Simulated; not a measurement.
# Lu_Ga in GaN (F-43m), charge −1

How does the lattice of GaN (F-43m) respond to Lu_Ga at charge −1, and which states lie at the filling edge? The model is a cell of 54 host atoms with 1 Ga taken out and 1 Lu put in.

Method: plane-wave PAW DFT, r2SCAN; relaxation and single points of a defect supercell at fixed charge in a uniform background.

## 1. Starting point

The cell holds 54 atoms: 26 Ga, 27 N and 1 Lu. Its edges and angles: a = 9.542 Å, b = 9.542 Å, c = 9.542 Å, α = 60.0°, β = 60.0°, γ = 60.0°. It derives from GaN (space group F-43m). Nearest the centre at fractional (0.333, 0.667, 0.667): Lu35 at 0.00 Å, N30 at 1.95 Å, N18 at 1.95 Å, N34 at 1.95 Å, N36 at 1.95 Å, Ga33 at 3.18 Å, Ga17 at 3.18 Å, Ga29 at 3.18 Å. The cell carries charge −1.

As a file:

```xyz
54
Lattice="0.0000 6.7473 6.7473 6.7473 0.0000 6.7473 6.7473 6.7473 0.0000" Properties=species:S:1:pos:R:3 pbc="T T T"
Ga    0.0000    0.0000    0.0000
N     1.1245    1.1245    1.1245
Ga    2.2491    2.2491    0.0000
N     3.3736    3.3736    1.1245
Ga    4.4982    4.4982    0.0000
N     5.6227    5.6227    1.1245
Ga    2.2491    0.0000    2.2491
N     3.3736    1.1245    3.3736
Ga    4.4982    2.2491    2.2491
N     5.6227    3.3736    3.3736
Ga    6.7473    4.4982    2.2491
N     7.8718    5.6227    3.3736
Ga    4.4982    0.0000    4.4982
N     5.6227    1.1245    5.6227
Ga    6.7473    2.2491    4.4982
N     7.8718    3.3736    5.6227
Ga    8.9964    4.4982    4.4982
N    10.1209    5.6227    5.6227
Ga    0.0000    2.2491    2.2491
N     1.1245    3.3736    3.3736
Ga    2.2491    4.4982    2.2491
N     3.3736    5.6227    3.3736
Ga    4.4982    6.7473    2.2491
N     5.6227    7.8718    3.3736
Ga    2.2491    2.2491    4.4982
N     3.3736    3.3736    5.6227
Ga    4.4982    4.4982    4.4982
N     5.6227    5.6227    5.6227
Ga    6.7473    6.7473    4.4982
N     7.8718    7.8718    5.6227
Ga    4.4982    2.2491    6.7473
N     5.6227    3.3736    7.8718
Ga    6.7473    4.4982    6.7473
N     7.8718    5.6227    7.8718
Lu    8.9964    6.7473    6.7473
N    10.1209    7.8718    7.8718
Ga    0.0000    4.4982    4.4982
N     1.1245    5.6227    5.6227
Ga    2.2491    6.7473    4.4982
N     3.3736    7.8718    5.6227
Ga    4.4982    8.9964    4.4982
N     5.6227   10.1209    5.6227
Ga    2.2491    4.4982    6.7473
N     3.3736    5.6227    7.8718
Ga    4.4982    6.7473    6.7473
N     5.6227    7.8718    7.8718
Ga    6.7473    8.9964    6.7473
N     7.8718   10.1209    7.8718
Ga    4.4982    4.4982    8.9964
N     5.6227    5.6227   10.1209
Ga    6.7473    6.7473    8.9964
N     7.8718    7.8718   10.1209
Ga    8.9964    8.9964    8.9964
N    10.1209   10.1209   10.1209
```

Screening for the image-charge correction: ε∞ = 6.00, ε0 = 10.56, computed on the host (DFPT, PBEsol, on the r2SCAN cell), and a cell off the functional's own equilibrium shifts the ionic part.

The cell's shortest repeat is 9.5 Å.

Spin is on, and the cell's moment is fixed at 1 μB.

## 2. Geometry, r2SCAN

Each atom starts 0.05 Å or so off its site in a random direction: a symmetric start keeps its symmetry, and would miss off-centre moves and Jahn–Teller distortions. Forces are taken on a 2×2×2 shifted mesh. The cell holds 1 electron more than the neutral one, with a uniform background that keeps it neutral on the whole. The electron count is odd, so at least one spin is unpaired; this run locks the moment at 1 μB.

qm1_M1.relax/input.yaml

```yaml
crystal:
  lattice:
    - [0.0, 6.74729083, 6.74729083]
    - [6.74729083, 0.0, 6.74729083]
    - [6.74729083, 6.74729083, 0.0]
  atoms:
    - { symbol: Ga, position: [0.0, 0.0, 0.0] }
    - { symbol: "N", position: [0.08333333, 0.08333333, 0.08333333] }
    - { symbol: Ga, position: [0.0, 0.0, 0.33333333] }
    - { symbol: "N", position: [0.08333333, 0.08333333, 0.41666667] }
    - { symbol: Ga, position: [0.0, 0.0, 0.66666667] }
    - { symbol: "N", position: [0.08333333, 0.08333333, 0.75] }
    - { symbol: Ga, position: [0.0, 0.33333333, 0.0] }
    - { symbol: "N", position: [0.08333333, 0.41666667, 0.08333333] }
    - { symbol: Ga, position: [0.0, 0.33333333, 0.33333333] }
    - { symbol: "N", position: [0.08333333, 0.41666667, 0.41666667] }
    - { symbol: Ga, position: [0.0, 0.33333333, 0.66666667] }
    - { symbol: "N", position: [0.08333333, 0.41666667, 0.75] }
    - { symbol: Ga, position: [0.0, 0.66666667, 0.0] }
    - { symbol: "N", position: [0.08333333, 0.75, 0.08333333] }
    - { symbol: Ga, position: [0.0, 0.66666667, 0.33333333] }
    - { symbol: "N", position: [0.08333333, 0.75, 0.41666667] }
    - { symbol: Ga, position: [0.0, 0.66666667, 0.66666667] }
    - { symbol: "N", position: [0.08333333, 0.75, 0.75] }
    - { symbol: Ga, position: [0.33333333, 0.0, 0.0] }
    - { symbol: "N", position: [0.41666667, 0.08333333, 0.08333333] }
    - { symbol: Ga, position: [0.33333333, 0.0, 0.33333333] }
    - { symbol: "N", position: [0.41666667, 0.08333333, 0.41666667] }
    - { symbol: Ga, position: [0.33333333, 0.0, 0.66666667] }
    - { symbol: "N", position: [0.41666667, 0.08333333, 0.75] }
    - { symbol: Ga, position: [0.33333333, 0.33333333, 0.0] }
    - { symbol: "N", position: [0.41666667, 0.41666667, 0.08333333] }
    - { symbol: Ga, position: [0.33333333, 0.33333333, 0.33333333] }
    - { symbol: "N", position: [0.41666667, 0.41666667, 0.41666667] }
    - { symbol: Ga, position: [0.33333333, 0.33333333, 0.66666667] }
    - { symbol: "N", position: [0.41666667, 0.41666667, 0.75] }
    - { symbol: Ga, position: [0.33333333, 0.66666667, 0.0] }
    - { symbol: "N", position: [0.41666667, 0.75, 0.08333333] }
    - { symbol: Ga, position: [0.33333333, 0.66666667, 0.33333333] }
    - { symbol: "N", position: [0.41666667, 0.75, 0.41666667] }
    - { symbol: Lu, position: [0.33333333, 0.66666667, 0.66666667] }
    - { symbol: "N", position: [0.41666667, 0.75, 0.75] }
    - { symbol: Ga, position: [0.66666667, 0.0, 0.0] }
    - { symbol: "N", position: [0.75, 0.08333333, 0.08333333] }
    - { symbol: Ga, position: [0.66666667, 0.0, 0.33333333] }
    - { symbol: "N", position: [0.75, 0.08333333, 0.41666667] }
    - { symbol: Ga, position: [0.66666667, 0.0, 0.66666667] }
    - { symbol: "N", position: [0.75, 0.08333333, 0.75] }
    - { symbol: Ga, position: [0.66666667, 0.33333333, 0.0] }
    - { symbol: "N", position: [0.75, 0.41666667, 0.08333333] }
    - { symbol: Ga, position: [0.66666667, 0.33333333, 0.33333333] }
    - { symbol: "N", position: [0.75, 0.41666667, 0.41666667] }
    - { symbol: Ga, position: [0.66666667, 0.33333333, 0.66666667] }
    - { symbol: "N", position: [0.75, 0.41666667, 0.75] }
    - { symbol: Ga, position: [0.66666667, 0.66666667, 0.0] }
    - { symbol: "N", position: [0.75, 0.75, 0.08333333] }
    - { symbol: Ga, position: [0.66666667, 0.66666667, 0.33333333] }
    - { symbol: "N", position: [0.75, 0.75, 0.41666667] }
    - { symbol: Ga, position: [0.66666667, 0.66666667, 0.66666667] }
    - { symbol: "N", position: [0.75, 0.75, 0.75] }
  host:
    repeats: [3, 3, 3]
    atoms:
      - { symbol: Ga, position: [0.0, 0.0, 0.0] }
      - { symbol: "N", position: [0.25, 0.25, 0.25] }
total_charge: -1
basis:
  ecutwfc: 500
  xc_grid: 2
hamiltonian:
  xc: r2scan
  pseudopotentials: { kind: paw, paw: { folder: soft_1 } }
kpoints:
  mp_grid: { grid: [2, 2, 2], shift: [0.5, 0.5, 0.5] }
magnetization:
  spin_polarized: true
  initial_magnetization: 1
  spin_locking: { lock_magnetization: hard }
scf:
  occupations: { method: fixed }
  max_iter: 100
output:
  forces: true
  charged_corrections:
    epsilon: 6.0
    static_epsilon: 10.56
    defect_position: [0.333333, 0.666667, 0.666667]
relax:
  f_tol: 0.02
  max_steps: 80
  random_displacement: { amplitude: 0.05, seed: 28 }
checkpoint:
  write: "../qm1_M1.relax.run"
  compress: false
  write_wavefunctions: true
  write_every: 100000
```

Started as:

```
dft run input.yaml --threads 8 --pin off --max-ram 15073MiB --backend cpu --events-out ev --progress --plain --runs-dir out
```

Numbers of over 12 decimals in the logs are rounded to 6 here.

The program printed:

```text
[... repeated set-up lines and file paths are left out, and long positions are rounded to six places ...]
Warning: This run holds its total moment fixed (magnetization.spin_locking.lock_magnetization: hard) and mixes its density by anderson or broyden (scf.mixing.algorithm, typed or taken by auto). [...]
Engine: dft, x86_64-unknown-linux-gnu
Pseudopotentials: kind: paw
Pseudopotential: Ga, paw, valence charge 13, recommended cutoff 500 eV (meta_gga), soft_1/Ga.paw
Pseudopotential: N, paw, valence charge 5, recommended cutoff 500 eV (meta_gga), soft_1/N.paw
Pseudopotential: Lu, paw, valence charge 25, recommended cutoff 500 eV (meta_gga), soft_1/Lu.paw
Functional definition: r2SCAN
  parameter k0 = 0.174
  parameter k1 = 0.065
  parameter a1 = 4.9479
  exchange = r2scan_x(k0 = k0, k1 = k1, a1 = a1)
  correlation = r2scan_c
Crystal: 54 atoms, lattice volume = 614.353 Å³
Basis set: ecut = 500 eV, 15593 PW (Γ), exchange–correlation on 144×144×144 points (8 copies of the dense FFT grid, shifted against one another)
Bands: 304, of which v1, the nominal top of the filled ones, is band 250 counted from 1 (249 counted from 0)
Symmetry: 1 space group operations
k-points: 4 of 8 (time reversal used)
Non-local potential: Ga, projectors of the file, l = 0: 2, l = 1: 2, l = 2: 3, l = 3: 1
Non-local potential: N, projectors of the file, l = 0: 2, l = 1: 2, l = 2: 1
Non-local potential: Lu, projectors of the file, l = 0: 3, l = 1: 2, l = 2: 2, l = 3: 3
PAW form: soft (Blöchl's): semilocal exchange-correlation on the pseudo side does not see the compensation charge
PAW frozen core: Ga, regenerated for the run's functional (the file was generated under x = pbe(κ = 0.804, μ = 0.219515), c = pbe(β = 0.066725))
PAW frozen core: N, regenerated for the run's functional (the file was generated under x = pbe(κ = 0.804, μ = 0.219515), c = pbe(β = 0.066725))
PAW frozen core: Lu, regenerated for the run's functional (the file was generated under x = pbe(κ = 0.804, μ = 0.219515), c = pbe(β = 0.066725))
PAW one-centre angular grid: Ga, 590 points (default); XC on 160 Gauss nodes
PAW one-centre angular grid: N, 302 points (default); XC on 160 Gauss nodes
PAW one-centre angular grid: Lu, 974 points (default); XC on 160 Gauss nodes
Initial density: superposition of atomic densities (chi_scale 0.1, normalization cell, long waves kept (reshape's long-wave potential 0.21 eV rms))
Starting moments: Σ|m| = 1 μB on 54 of 54 sites
Initial wavefunctions: pseudopotential atomic-orbital guess
Functional: x = r2scan, c = r2scan; τ floored in thin density (d = 2e-4 eV/Å³)
SCF iter   1: F=—  HF=-123719.008843 eV  |F-HF|=—  |Δ(HF+E_count)|=         —  Δρ=5.70e-2 (↑5.54e-2 ↓5.70e-2)  dr2=8.92e1  dr2_τ=2.18e0  dr2_m=3.81e-2  M=1.000 μB ∫|m|=1.011 μB  β_m=1.20  ethr=3.10e-3  ⟨swp⟩=5.0  Hψ=8526  notcnv=0  defer=384
preconditioner: auto → Resta (q_TF=auto, 2.635 Å⁻¹)  ε∞=4.7  [insulator: Δε(μ)=0.002 eV  Ē_g=17.194 eV  n_scr=180 (ndim 8)  ℏωp=33.2 eV  f_vac=0.000  ε∞_Penn≈4.7]
spin=Collinear: Resta preconditioning applied to the charge; magnetization (m = ρ↑ − ρ↓) channel mixes plain (no charge-response kernel on spin).
SCF iter   2: F=—  HF=-123705.016741 eV  |F-HF|=—  |Δ(HF+E_count)|=    1.40e1  Δρ=3.59e-2 (↑3.59e-2 ↓3.59e-2)  dr2=3.24e1  dr2_τ=1.05e-1  dr2_m=1.70e-2  M=1.000 μB ∫|m|=1.057 μB  β_m=1.20  ethr=3.10e-3  ⟨swp⟩=4.0  Hψ=4815  notcnv=0  defer=390  κ⁻¹=1.0e0(r=1)
SCF iter   3: F=—  HF=-123700.978975 eV  |F-HF|=—  |Δ(HF+E_count)|=    4.04e0  Δρ=1.64e-2 (↑1.64e-2 ↓1.63e-2)  dr2=4.48e0  dr2_τ=3.24e-2  dr2_m=3.07e-2  M=1.000 μB ∫|m|=1.179 μB  β_m=1.20  ethr=3.10e-3  ⟨swp⟩=4.4  Hψ=5840  notcnv=0  defer=401  κ⁻¹=7.7e-2(r=2)
SCF iter   4: F=—  HF=-123700.847750 eV  |F-HF|=—  |Δ(HF+E_count)|=   1.31e-1  Δρ=9.84e-3 (↑9.84e-3 ↓9.40e-3)  dr2=1.32e0  dr2_τ=1.33e-2  dr2_m=4.80e-3  M=1.000 μB ∫|m|=1.102 μB  β_m=1.20  ethr=8.98e-4  ⟨swp⟩=4.0  Hψ=4657  notcnv=0  defer=417  κ⁻¹=1.2e-2(r=3)
SCF iter   5: F=—  HF=-123700.884499 eV  |F-HF|=—  |Δ(HF+E_count)|=   3.67e-2  Δρ=4.05e-3 (↑3.04e-3 ↓4.05e-3)  dr2=2.47e-1  dr2_τ=3.14e-3  dr2_m=5.25e-3  M=1.000 μB ∫|m|=1.074 μB  β_m=1.20  ethr=2.64e-4  ⟨swp⟩=4.5  Hψ=4588  notcnv=0  defer=420  κ⁻¹=3.4e-3(r=4)
SCF iter   6: F=—  HF=-123700.916891 eV  |F-HF|=—  |Δ(HF+E_count)|=   3.24e-2  Δρ=2.22e-3 (↑2.14e-3 ↓2.22e-3)  dr2=1.15e-1  dr2_τ=8.21e-4  dr2_m=2.63e-4  M=1.000 μB ∫|m|=1.078 μB  β_m=1.20  ethr=4.95e-5  ⟨swp⟩=3.5  Hψ=4465  notcnv=0  defer=420  κ⁻¹=6.5e-4(r=5)
SCF iter   7: F=—  HF=-123700.941407 eV  |F-HF|=—  |Δ(HF+E_count)|=   2.45e-2  Δρ=1.31e-3 (↑1.31e-3 ↓1.31e-3)  dr2=2.92e-2  dr2_τ=2.03e-4  dr2_m=1.56e-4  M=1.000 μB ∫|m|=1.090 μB  β_m=1.20  ethr=2.30e-5  ⟨swp⟩=4.1  Hψ=4083  notcnv=0  defer=420  κ⁻¹=1.5e-4(r=6)
SCF iter   8: F=—  HF=-123700.939979 eV  |F-HF|=—  |Δ(HF+E_count)|=   1.43e-3  Δρ=5.16e-4 (↑5.12e-4 ↓5.16e-4)  dr2=3.37e-3  dr2_τ=3.26e-5  dr2_m=8.59e-5  M=1.000 μB ∫|m|=1.087 μB  β_m=1.20  ethr=5.86e-6  ⟨swp⟩=3.9  Hψ=6148  notcnv=0  defer=420  κ⁻¹=7.7e-5(r=7)
SCF iter   9: F=—  HF=-123700.941217 eV  |F-HF|=—  |Δ(HF+E_count)|=   1.24e-3  Δρ=3.01e-4 (↑3.01e-4 ↓3.01e-4)  dr2=1.19e-3  dr2_τ=9.14e-6  dr2_m=2.11e-6  M=1.000 μB ∫|m|=1.083 μB  β_m=1.20  ethr=6.75e-7  ⟨swp⟩=3.2  Hψ=4874  notcnv=0  defer=420  κ⁻¹=6.5e-6(r=8)
[...]
relax step   5: F+E_penalty+E_count = -123703.86121801 eV  Δ(F+E_penalty+E_count) = -3.298e-4 eV  max|allowed force component| = 2.425e-2 eV/Å  Δτ_max = 0.0039 Å  (8 SCF iters, accepted)
[...]
relax step   6: F+E_penalty+E_count = -123703.86144688 eV  Δ(F+E_penalty+E_count) = -2.289e-4 eV  max|allowed force component| = 1.805e-2 eV/Å  Δτ_max = 0.0032 Å  (8 SCF iters, accepted)
NSCF: frozen V_eff on 4 k-points
the band table was solved once a step of the walk had ended and its energy, with any forces and stress, was formed, with the checks that follow a solve (9309 applications of the Hamiltonian). They found nothing against the state; [...]
iter 1 solved again at ethr=1.76e-12 eV; its pass at ethr=3.10e-3 eV (dr2=8.80e-9 eV) is discarded
SCF iter   1: F=—  HF=-123703.861447 eV  |F-HF|=—  |Δ(HF+E_count)|=         —  Δρ=7.94e-7 (↑7.94e-7 ↓7.55e-7)  dr2=8.77e-9  dr2_τ=6.84e-11  dr2_m=2.91e-11  M=1.000 μB ∫|m|=1.083 μB  β_m=1.20  ethr=1.76e-12  ⟨swp⟩=2.0  Hψ=8748  notcnv=0
SCF iter   2: F=-123703.861447 eV  HF=-123703.861447 eV  |F-HF|=8.27e-9  |Δ(HF+E_count)|=   8.15e-9  Δρ=5.96e-7 (↑5.89e-7 ↓5.96e-7)  dr2=5.25e-9  dr2_τ=3.66e-11  dr2_m=1.26e-12  M=1.000 μB ∫|m|=1.083 μB  ethr=1.76e-12  ⟨swp⟩=3.5  Hψ=6460  notcnv=0
SCF 7 converged in 2 iterations: F = -123703.861447 eV  dr2 = 5.25e-9
NSCF: frozen V_eff on 4 k-points
the band table was solved once a step of the walk had ended and its energy, with any forces and stress, was formed, with the checks that follow a solve (7515 applications of the Hamiltonian). They found nothing against the state; [...]
SCF converged after 2 iterations
Stability not checked: this state was not tested for a lower state beside it, because the mixer in use, unlike msr1, does not test its closes by its own steps (another_mixer; see scf.mixing.algorithm and scf.lower_state_search)
Magnetization: 1.0000 μB (250.0000 up, 249.0000 down)
Absolute magnetization: 1.0390 μB (∫|ρ↑−ρ↓|, with the PAW one-centre terms)
Spin contamination: 0.0003 ħ² per cell (⟨S²⟩ above its minimum at these occupations)
Per-site moments (μB) at R_I (Å): [(0.00308641, 0.803535), (0.022253, 0.803297), (0.00331382, 0.803553), [... 51 left out ...]
Free energy (F): -123703.861447 eV
Harris-Foulkes:  -123703.861447 eV  (|F-HF|=8.27e-9)
Internal energy: -123703.861447 eV  (E = F + TS)
E sigma→0 (E₀):  -123703.861447 eV
Fermi energy:    13.173359 (↑ 13.641754, ↓ 9.725905) eV
--- Per-component energies (eV) ---
  E_band       = -247.630289
  E_kinetic    = 6844.221269
  E_local      = -43727.992938  (includes V_loc(G=0)·N_el)
  E_nonlocal   = -670.134004
  E_hartree    = 26304.634969
  E_xc         = -3298.655213
  E_vxc        = -4041.774657  (∫ρ·V_xc dr)
  E_paw        = -63231.237539  (= ΣΔE_a)
  E_vpaw       = -11482.748025  (= ΣTr[D̂ρ^β])
  E_aug_tail   = 0.000462  (compensation charges beyond the density's cutoff)
  E_vtau       = 221.527646  (kinetic-family band-sum trace: ∫τ·v_τ [+ j·A + Jᵃ·Aᵃ] dr)
  E_ewald      = -45907.593607
  E_core_change = -17.104844  (= ΣΔE_core)
  E_smearing   = -0.000000  (= −TS)
  E_closure    = -0.000000  (closes the sum)
  E_deformation_potential = -18.555716  (in the stress; not in F)
  Σ components = -123703.861447   (vs F -123703.861447, Δ=0.00e0)
--- Forces (eV/Å), atoms counted from 1 ---
  atom   1  Ga    -0.00043426     0.00230460     0.00292581
  atom   2  N     -0.00013522    -0.00014534    -0.00030605
  [... 14 atoms left out ...]
  atom  17  Ga     0.00056896    -0.00050532    -0.00124528
  atom  18  N      0.00073286     0.00100469     0.00139205
  [... 6 atoms left out ...]
  atom  25  Ga     0.00313576    -0.00309873    -0.00073540
  [... 3 atoms left out ...]
  atom  29  Ga    -0.00055351     0.00039078    -0.00105603
  atom  30  N      0.00322837     0.00251383     0.00073720
  [... 2 atoms left out ...]
  atom  33  Ga    -0.00097475    -0.00052719     0.00142278
  atom  34  N      0.00524823     0.00229515     0.00355097
  atom  35  Lu    -0.01690205    -0.01381899    -0.01807481
  atom  36  N     -0.00001300     0.00096380     0.00427421
  [... 10 atoms left out ...]
  atom  47  Ga    -0.00112011    -0.00196179     0.00247608
  [... 7 atoms left out ...]
  max |Σ_I F_I| component: 3.13e-3 eV/Å
--- Charged-cell corrections in eV (Makov–Payne, q = -1.000 e, ε = 10.560) ---
  F (periodic)     = -123703.861447  (uncorrected; the corrections below are reported, never added to it)
  E_corr1          = +0.231646  (monopole, q²α_M/2εL)
  F Makov-Payne    = -123703.629801  (F + E_corr1; no measured alignment; for a localised charge, not one spread in a band: unchecked)
  no potential alignment in this run, which stands beside a crystal: run the host's input off dft write-host-input, and read the two finished runs by dft place-levels (neither reads a slab, a wire or a sheet, whose cell leaves a vacuum)
--- Band table (eV; the first three rows and the last of 8) ---
  k-point 0 ↑: bands = ["-45.1646", "-15.5413", "-15.5403", "-15.5402", [... 296 left out ...] "19.0577", "19.0986", "19.4071", "20.3038"]
  k-point 1 ↑: bands = ["-45.1646", "-15.5413", "-15.5403", "-15.5402", [... 296 left out ...] "18.8501", "18.9270", "19.4893", "19.6819"]
  [... further k-points left out ...]
--- Relaxed structure (6 steps of the walk, 6 accepted, 0 SCFs on fresh bases) ---
  F+E_penalty+E_count = -123703.86144688 eV   max|allowed force component| = 1.805e-2 eV/Å
  atoms:
    - { symbol: Ga, position: [0.000139, -0.000318, -3.796577827116502e-5] }
    - { symbol: N, position: [0.083916, 0.082808, 0.083082] }
    [... 14 atoms left out ...]
    - { symbol: Ga, position: [-0.003380, 0.666643, 0.666916] }
    - { symbol: N, position: [0.062190, 0.756810, 0.757085] }
    [... 6 atoms left out ...]
    - { symbol: Ga, position: [0.333889, 0.329303, 0.002887] }
    [... 3 atoms left out ...]
    - { symbol: Ga, position: [0.333881, 0.329382, 0.666912] }
    - { symbol: N, position: [0.424047, 0.394978, 0.757054] }
    [... 2 atoms left out ...]
    - { symbol: Ga, position: [0.333871, 0.666632, 0.329644] }
    - { symbol: N, position: [0.424057, 0.756786, 0.395186] }
    - { symbol: Lu, position: [0.333424, 0.666224, 0.666421] }
    - { symbol: N, position: [0.423841, 0.756609, 0.756928] }
    [... 10 atoms left out ...]
    - { symbol: Ga, position: [0.669867, 0.329311, 0.666908] }
    [... 7 atoms left out ...]
```

It took 3.8 min on 8 threads of INTEL XEON PLATINUM 8581C at 2.10GHz (Emerald Rapids), shared host; peak memory 10 GiB; 27 min of CPU time.

The steps of the relaxation:

```
step  energy less that of the first step (eV)  largest force component (eV/Å)
   1                                   0.0000                          4.2015
   2                                  -2.5288                          0.9651
   3                                  -2.9183                          0.0418
   4                                  -2.9184                          0.0418
   5                                  -2.9187                          0.0243
   6                                  -2.9189                          0.0180
```

The atoms that moved most (Å, from the sites as typed, ahead of the random displacement, the mean shift of all atoms taken out):

```
atom      dx      dy      dz  length
 N34  -0.096  -0.096   0.097   0.167
 N18   0.097  -0.096  -0.096   0.166
 N30  -0.096   0.097  -0.095   0.166
 N36   0.094   0.094   0.094   0.163
Ga51  -0.022  -0.005   0.022   0.032
Ga13   0.022  -0.005  -0.022   0.032
Ga47  -0.022   0.022  -0.004   0.032
 Ga5   0.022  -0.022  -0.004   0.032
```

The largest force component ends at 0.0180 eV/Å, within the tolerance of 0.02 eV/Å. The energy fell by 2.92 eV, counted from the randomly displaced start.

Neighbours of Lu35 at the end:

```
atom  distance (Å)
 N18         2.113
 N34         2.113
 N30         2.113
 N36         2.114
Ga17         3.209
Ga33         3.209
Ga29         3.210
Ga21         3.212
 Ga5         3.212
Ga51         3.212
Ga47         3.213
Ga13         3.213
Ga25         3.213
Ga23         3.214
Ga53         3.214
Ga31         3.214
```

(Part 1 of 2 ends here.)

[Logs are printed without paths, hosts, clocks, repeated set-up lines and the standing remarks that a program may print on its own settings, such as how far it seeks lower states.]

[Hosts, paths, dates, database ids (printed as entryN), source tags and the programs' standing remarks are cut or masked in the printed files.]

[A defect's name tells the site on which it was built; relaxed atoms can leave that site.]

[For some hosts the program warned that the k-mesh of the response run may be too coarse for force constants and the static dielectric constant; such warnings are not shown here.]
